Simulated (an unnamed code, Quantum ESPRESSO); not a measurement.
System: MgS (Niningerite), space group Fm-3m.

It takes space group Fm-3m (No. 225, cubic). Conventional cell: a = 5.132 Å, b = 5.132 Å, c = 5.132 Å, α = 90.00°, β = 90.00°, γ = 90.00°. Nearest to Mg lie 6 S at 2.57 Å. Nearest to S lie 6 Mg at 2.57 Å. Farther neighbours and most contacts between anions are not listed.

```
Mg S
1.0
    -2.56621    0.00000    2.56621
     0.00000    2.56621    2.56621
    -2.56621    2.56621    0.00000
Mg S
1 1
Direct
  0.00000 0.00000 0.00000
  0.50000 0.50000 0.50000
```

Method: DFT LDA, scalar-relativistic, plane waves, PseudoDojo norm-conserving pseudopotentials (Quantum ESPRESSO 8.0 development, patched). Run with cutoff 84 Ry, 8×8×8 k-mesh, fixed occupations, acoustic sum rule “simple”.

Unit eigenvectors of the mass-weighted matrix after the sum rule; no LO-TO term.

Give the vibrational modes at Γ at this level of theory.

2 atoms give 6 modes, of which three are translations at zero and 3 are optical. In the optical mode the centre of mass rests, so Mg takes the share M(S)/(M(Mg) + M(S)) = 57 % of the kinetic energy. The highest mode in this list at Γ, 251.1 cm⁻¹, has its largest share on Mg (57 % of the kinetic energy).

The modes at Γ (shares of kinetic energy by element, %):

| mode | frequency (cm⁻¹) | symmetry | Mg % | S % |
| --- | --- | --- | --- | --- |
| 1 | 0.0 | acoustic | 43 | 57 |
| 2 | 0.0 | acoustic | 43 | 57 |
| 3 | 0.0 | acoustic | 43 | 57 |
| 4 | 251.1 | T1u | 57 | 43 |
| 5 | 251.1 | T1u | 57 | 43 |
| 6 | 251.1 | T1u | 57 | 43 |

Displacements in mode 6 (251.1 cm⁻¹), the largest set to 1:
```
Mg1  0.00  0.00  1.00
S2   0.00  0.00 -0.76
```

Measured cost of this study's runs, whether or not they are used above (LDA, MgS, 2 atoms, k-mesh 8×8×8, cutoff 84 Ry), on shared hosts:

| program | run | hardware | wall time |
| --- | --- | --- | --- |
| Quantum ESPRESSO's pw.x | SCF | 2 MPI ranks of Intel Xeon Platinum 8488C (Sapphire Rapids) | 9.3 s |
| Quantum ESPRESSO's ph.x | phonons by linear response | 2 MPI ranks of Intel Xeon Platinum 8488C (Sapphire Rapids) | 8 min |
| Quantum ESPRESSO's dynmat.x | zone-centre modes, IR and Raman | 1 thread of Intel Xeon Platinum 8488C (Sapphire Rapids) | 0.67 s |

Each time is that of one step. Some steps read the files of earlier runs, which need not all be listed here.

[Host names and launcher messages were left out of these logs when they were recorded.]

[Logs are printed without paths, hosts, clocks, repeated set-up lines and the standing remarks that a program may print on its own settings, such as how far it seeks lower states.]

[Hosts, paths, dates, database ids (printed as entryN), source tags and the programs' standing remarks are cut or masked in the printed files.]
